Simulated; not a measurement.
## Cost against accuracy in the optics of Al2Se3 (model structure)

How far do the settings move the optical read-outs of Al2Se3 (model structure)? The cell was made here by substitution or stacking, whether or not such a phase is known.

Main program and level: unnamed code; DFT, PBE, plane-wave PAW, default files, scalar-relativistic, independent-particle optical response without local fields.

Most raw output is cut from this account.

## Step 1: Set-up

The cell holds 5 atoms: 3 Se and 2 Al. Cell: a = 3.742 Å, b = 3.742 Å, c = 35.821 Å, α = 90.0°, β = 90.0°, γ = 60.0°. All In replaced by Al in a single layer of In2Se3. Vacuum lies along c. The height across the vacuum is the one that the program set for its solve, not the one typed.

## Step 2: Relaxation

Spectra hang on bond lengths, so the cell is first brought to its minimum.

This step: DFT, PBE, plane-wave PAW, default files, scalar-relativistic, relaxation.

input.yaml reads:

```yaml
crystal:
  lattice:
    - [3.74231399, 0.0, 0.0]
    - [1.86940126, 3.24166985, 0.0]
    - [0.0, 0.0, 22.38511104]
  atoms:
    - { symbol: Se, position: [0.6664557, 0.66659413, 0.63424845] }
    - { symbol: Se, position: [0.99876171, 0.99970016, 0.36575155] }
    - { symbol: Se, position: [0.33260871, 0.33314714, 0.5] }
    - { symbol: Al, position: [0.0, 0.0, 0.57865616] }
    - { symbol: Al, position: [0.66521741, 0.66629429, 0.42134384] }
  periodic: [true, true, false]
kpoints:
  mp_grid: { grid: [8, 8, 1] }
scf:
  occupations: { method: fermi_dirac, width: 0.05 }
hamiltonian:
  xc: pbe
  pseudopotentials: { kind: paw }
output:
  forces: true
  stress: true
relax:
  f_tol: 0.02
  max_steps: 50
  cell: {}
```

On the command line:

```console
> dft run input.yaml --threads 4 --pin off --max-ram 8192MiB --backend cpu --events-out ev --progress --plain --runs-dir out
```

Run time: 18 s. Hardware: 4 threads of AMD EPYC 9R14 (Zen 4), shared host; peak memory 1 GiB.

With the open boundary the program solves in a cell lengthened to 35.8 Å along the normal; volumes below are of that cell.

Step by step:

| step | energy less that of the first step (eV) | largest force component (eV/Å) | volume (Å³) |
| --- | --- | --- | --- |
| 1 | 0.0000 | 0.3137 | 434.55 |
| 2 | -0.0184 | 0.1524 | 423.24 |
| 3 | -0.0269 | 0.0279 | 423.19 |
| 4 | -0.0271 | 0.0017 | 423.60 |
| 5* | -0.0268 | 0.0018 | 423.60 |

Relaxation steps marked * repeat the geometry before them on a plane-wave basis chosen anew for their cell, so energy and pressure can jump there.

Forces are held to the 2 operations that the run works with; a distortion that breaks them can't arise in this run.

```csv
cell as run,before,after,change
a (Å),3.742,3.695,-1.3 %
b (Å),3.742,3.695,-1.3 %
γ (°),60.03,60.00,-0.0 %
```

The atoms that moved most (Å, along periodic axes as changes of fractional coordinates times the final cell, across vacuum about the mean position):

```csv
atom,dx,dy,dz,length
Al4,-0.003,-0.001,0.019,0.019
Al5,0.003,0.001,-0.019,0.019
Se1,-0.002,0.000,0.005,0.005
Se2,0.002,0.000,-0.005,0.005
```

Final coordinates:

```cif
data_structure
_symmetry_space_group_name_H-M 'P 1'
_symmetry_Int_Tables_number 1
_cell_length_a 3.6952
_cell_length_b 3.6953
_cell_length_c 35.8207
_cell_angle_alpha 90.000
_cell_angle_beta 90.000
_cell_angle_gamma 60.000
_cell_volume 423.60
loop_
_atom_site_label
_atom_site_type_symbol
_atom_site_fract_x
_atom_site_fract_y
_atom_site_fract_z
_atom_site_occupancy
Se1 Se 0.66603 0.66650 0.39649 1
Se2 Se 0.99919 0.99980 0.22843 1
Se3 Se 0.33261 0.33315 0.31246 1
Al4 Al 0.99936 0.99984 0.36214 1
Al5 Al 0.66585 0.66646 0.26278 1
```

The relaxation ends with a largest force component of 0.0018 eV/Å.

## Step 3: Spectrum

With the density converged, the vertical transitions are summed over the zone.

This step: DFT, PBE, plane-wave PAW, default files, scalar-relativistic, independent-particle optical response without local fields.

input.yaml reads:

```yaml
crystal:
  lattice:
    - [3.6952298254, 0.0010002795, 0.0]
    - [1.8467477304, 3.2007207278, 0.0]
    - [0.0, 0.0, 21.02]
  atoms:
    - { symbol: Se, position: [0.6660268727, 0.6664961339, 0.6432021758] }
    - { symbol: Se, position: [0.9991905393, 0.9997981541, 0.3567978242] }
    - { symbol: Se, position: [0.332608706, 0.333147144, 0.5] }
    - { symbol: Al, position: [-0.0006358168, -0.0001612873, 0.5846648718] }
    - { symbol: Al, position: [0.6658532288, 0.6664555753, 0.4153351282] }
kpoints:
  mp_grid: { grid: [8, 8, 1] }
scf:
  occupations: { method: fixed }
hamiltonian:
  xc: pbe
  pseudopotentials: { kind: paw }
output:
  optics:
    e_range: [0, 15]
    de: 0.05
    sigma: 0.05
    nscf_kmesh: { grid: [12, 12, 1] }
    bands: { spectra_wanted_up_to: 15 }
```

Elapsed: 62 s, on 4 threads; peak memory 2.1 GiB; 4 min of CPU time.

Numbers from this step:

| Quantity | Value |
| --- | --- |
| static polarisability along x | 6.530 Å |
| onset (0.5 % absorbance, or the direct gap if higher) | 1.299 eV |
| strongest absorbance peak | 5.799 eV |
| peak absorbance | 30.63 % |
| least direct gap on the mesh | 1.299 eV |
| bands summed | 81 |
| spectra valid up to | 20.99 eV |
| program's estimate of the k-sum error in Im epsilon | 0.09 % |
| electrons in the f-sum | 23.55 |

The absorbance of the free sheet, E ∥ x or y has structure finer than the step of the table below, so its rows give means over 0.5 eV, whole bins alone (the curve runs from 0 to 15 eV). Peaks (eV: height): 5.05: 27.7, 5.80: 30.6, 6.95: 26.5.

Table of absorbance of the free sheet, E ∥ x or y by photon energy; means over each step:

photon energy (eV), absorbance of the free sheet, E ∥ x or y (%) and a bar:
```
      0.5        0.0 
      1.0        0.0 
      1.5        1.4 ##
      2.0        1.0 #
      2.5        2.1 ##
      3.0       11.1 #############
      3.5       13.3 ###############
      4.0       17.5 ####################
      4.5       18.2 #####################
      5.0       25.9 ##############################
      5.5       24.6 #############################
      6.0       24.1 ############################
      6.5       21.9 #########################
      7.0       23.9 ############################
      7.5       18.8 ######################
      8.0       16.5 ###################
      8.5       12.9 ###############
      9.0       11.1 #############
      9.5        9.1 ###########
     10.0        9.4 ###########
     10.5        7.9 #########
     11.0        6.3 #######
     11.5        5.3 ######
     12.0        4.7 #####
     12.5        4.6 #####
     13.0        4.6 #####
     13.5        4.0 #####
     14.0        3.9 ####
     14.5        3.6 ####
```

## Step 4: Sum at the mesh points, 11×11×1

Without k·p interpolation the sum runs over the mesh points alone, as most programs do it; it is cheaper and noisier.

input.yaml: that of step 3 with these lines changed.

```diff
@@ -23,3 +23,4 @@
     sigma: 0.05
-    nscf_kmesh: { grid: [12, 12, 1] }
+    nscf_kmesh: { grid: [11, 11, 1] }
+    kdotp_interpolation: "off"
     bands: { spectra_wanted_up_to: 15 }
```

Run time: 25 s. Hardware: 4 threads; peak memory 1.6 GiB; 95 s of CPU time.

This step gave:

| Property | Result |
| --- | --- |
| static polarisability along x | 6.668 Å |
| least direct gap on the mesh | 1.335 eV |
| spectra valid up to | 21.03 eV |

The sum runs over mesh points 0.18 Å⁻¹ apart with no interpolation, so peaks are partly noise of the mesh and static values carry its error.

The absorbance of the free sheet has structure finer than the step of the table below, so its rows give means over 0.5 eV, whole bins alone (the curve runs from 0 to 15 eV). Peaks (eV: height): base run 5.05: 27.7, 5.80: 30.6, 6.95: 26.5; sum at the mesh points, 11×11×1 4.05: 28.6, 4.80: 33.6, 5.25: 29.0, 5.65: 38.9, 5.85: 34.3, 6.55: 28.3, 6.95: 29.8.

The runs together. Absorbance of the free sheet against photon energy; means over each step:

| photon energy (eV) | base run (%) | sum at the mesh points, 11×11×1 (%) |
| --- | --- | --- |
| 0.5 | 0 | 0 |
| 1.0 | 0.00976 | 0.0169 |
| 1.5 | 1.39 | 1.79 |
| 2.0 | 1.03 | 0.646 |
| 2.5 | 2.14 | 2.95 |
| 3.0 | 11.1 | 11.9 |
| 3.5 | 13.3 | 8.40 |
| 4.0 | 17.5 | 20.7 |
| 4.5 | 18.2 | 17.2 |
| 5.0 | 25.9 | 21.0 |
| 5.5 | 24.6 | 27.1 |
| 6.0 | 24.1 | 22.8 |
| 6.5 | 21.9 | 21.1 |
| 7.0 | 23.9 | 22.8 |
| 7.5 | 18.8 | 19.2 |
| 8.0 | 16.5 | 16.0 |
| 8.5 | 12.9 | 13.9 |
| 9.0 | 11.1 | 11.3 |
| 9.5 | 9.09 | 8.73 |
| 10.0 | 9.36 | 9.21 |
| 10.5 | 7.92 | 7.54 |
| 11.0 | 6.29 | 6.32 |
| 11.5 | 5.29 | 5.44 |
| 12.0 | 4.70 | 4.60 |
| 12.5 | 4.56 | 4.49 |
| 13.0 | 4.57 | 4.50 |
| 13.5 | 4.00 | 4.48 |
| 14.0 | 3.86 | 3.39 |
| 14.5 | 3.61 | 3.83 |

The static polarisability goes from 6.53 to 6.67 Å and the least direct gap goes from 1.30 to 1.33 eV, in 41 % of the base run's time.

## Step 5: Biaxial strain, x -2.0 %, y -2.0 %

Deforming the cell changes overlaps and with them gaps and oscillator strengths.

input.yaml: that of step 4 with these lines changed.

```diff
@@ -2,4 +2,4 @@
   lattice:
-    - [3.6952298254, 0.0010002795, 0.0]
-    - [1.8467477304, 3.2007207278, 0.0]
+    - [3.6213252289, 0.0009802739, 0.0]
+    - [1.8098127758, 3.1367063132, 0.0]
     - [0.0, 0.0, 21.02]
@@ -12,3 +12,3 @@
 kpoints:
-  mp_grid: { grid: [8, 8, 1] }
+  mp_grid: { grid: [9, 9, 1] }
 scf:
@@ -23,4 +23,3 @@
     sigma: 0.05
-    nscf_kmesh: { grid: [11, 11, 1] }
-    kdotp_interpolation: "off"
+    nscf_kmesh: { grid: [12, 12, 1] }
     bands: { spectra_wanted_up_to: 15 }
```

Wall time 56 s (4 threads); peak memory 2 GiB.

Read-outs, printed or worked out from the files:

- static polarisability along x: 6.459 Å
- onset (0.5 % absorbance, or the direct gap if higher): 1.345 eV
- strongest absorbance peak: 6.002 eV
- peak absorbance: 31.73 %
- least direct gap on the mesh: 1.345 eV
- bands summed: 80
- spectra valid up to: 21.17 eV
- electrons in the f-sum: 23.59

The atoms keep their fractional positions in the strained cell; they aren't relaxed.

The absorbance of the free sheet has structure finer than the step of the table below, so its rows give means over 0.5 eV, whole bins alone (the curve runs from 0 to 15 eV). Peaks (eV: height): base run 5.05: 27.7, 5.80: 30.6, 6.95: 26.5; biaxial strain, x -2.0 %, y -2.0 % 6.00: 31.7, 6.90: 28.8.

The runs together. The absorbance of the free sheet by photon energy; means over each step:

| photon energy (eV) | base run (%) | biaxial strain, x -2.0 %, y -2.0 % (%) |
| --- | --- | --- |
| 0.5 | 0 | 0 |
| 1.0 | 0.00976 | 4.1e-4 |
| 1.5 | 1.39 | 1.36 |
| 2.0 | 1.03 | 1.02 |
| 2.5 | 2.14 | 1.49 |
| 3.0 | 11.1 | 9.56 |
| 3.5 | 13.3 | 13.1 |
| 4.0 | 17.5 | 16.4 |
| 4.5 | 18.2 | 19.1 |
| 5.0 | 25.9 | 23.3 |
| 5.5 | 24.6 | 25.3 |
| 6.0 | 24.1 | 27.3 |
| 6.5 | 21.9 | 23.0 |
| 7.0 | 23.9 | 25.8 |
| 7.5 | 18.8 | 20.3 |
| 8.0 | 16.5 | 17.1 |
| 8.5 | 12.9 | 14.0 |
| 9.0 | 11.1 | 11.9 |
| 9.5 | 9.09 | 10.4 |
| 10.0 | 9.36 | 9.37 |
| 10.5 | 7.92 | 8.54 |
| 11.0 | 6.29 | 6.93 |
| 11.5 | 5.29 | 5.74 |
| 12.0 | 4.70 | 4.96 |
| 12.5 | 4.56 | 4.58 |
| 13.0 | 4.57 | 4.82 |
| 13.5 | 4.00 | 4.38 |
| 14.0 | 3.86 | 3.97 |
| 14.5 | 3.61 | 3.86 |

The static polarisability goes from 6.53 to 6.46 Å, the least direct gap goes from 1.30 to 1.34 eV, the onset goes from 1.30 to 1.34 eV and the strongest peak goes from 5.80 to 6.00 eV, at about the same cost.

## Step 6: The ladder

Times are for 4 threads of AMD EPYC 9R14 (Zen 4), shared host. The runs compared:

| no. | run | static polarisability along x (Å) | least direct gap on the mesh (eV) | time | memory (GiB) |
| --- | --- | --- | --- | --- | --- |
| 1 | spectrum | 6.530 | 1.299 | 62 s | 2.1 |
| 2 | sum at the mesh points, 11×11×1 (k not converged) | 6.668 | 1.335 | 25 s | 1.6 |
| 3 | biaxial strain, x -2.0 %, y -2.0 % | 6.459 | 1.345 | 56 s | 2.0 |

## Step 7: What came out

- static polarisability along x: 6.53 Å
- onset (0.5 % absorbance, or the direct gap if higher): 1.30 eV
- strongest absorbance peak: 5.80 eV
- peak absorbance: 30.6 %

In words: The static polarisability moves most in “sum at the mesh points, 11×11×1” (+2 %) and “biaxial strain, x -2.0 %, y -2.0 %” (-1 %). In the base run the highest peak of the absorbance is 30.6 % of normally incident light, at 5.80 eV (E ∥ x, up to 15 eV). Across the runs of step 6 the static polarisability along x runs from 6.46 Å (biaxial strain, x -2.0 %, y -2.0 %) to 6.67 Å (sum at the mesh points, 11×11×1 (k not converged)), while the wall time spans a factor of 2.4. Excitons and phonon-assisted transitions are missing, and so are local fields; PBE gaps are as a rule too small, which pulls the onset down and the polarisability up. In the base run ε includes the program's bounded estimate of what the bands above those summed add. In the base run the cell is 21.0 Å high, and the in-plane polarisability is (ε − 1) times that height over 4π; a run in another cell uses its own height.

[Logs are printed without paths, hosts, clocks, repeated set-up lines and the standing remarks that a program may print on its own settings, such as how far it seeks lower states.]

[Hosts, paths, dates, database ids (printed as entryN), source tags and the programs' standing remarks are cut or masked in the printed files.]
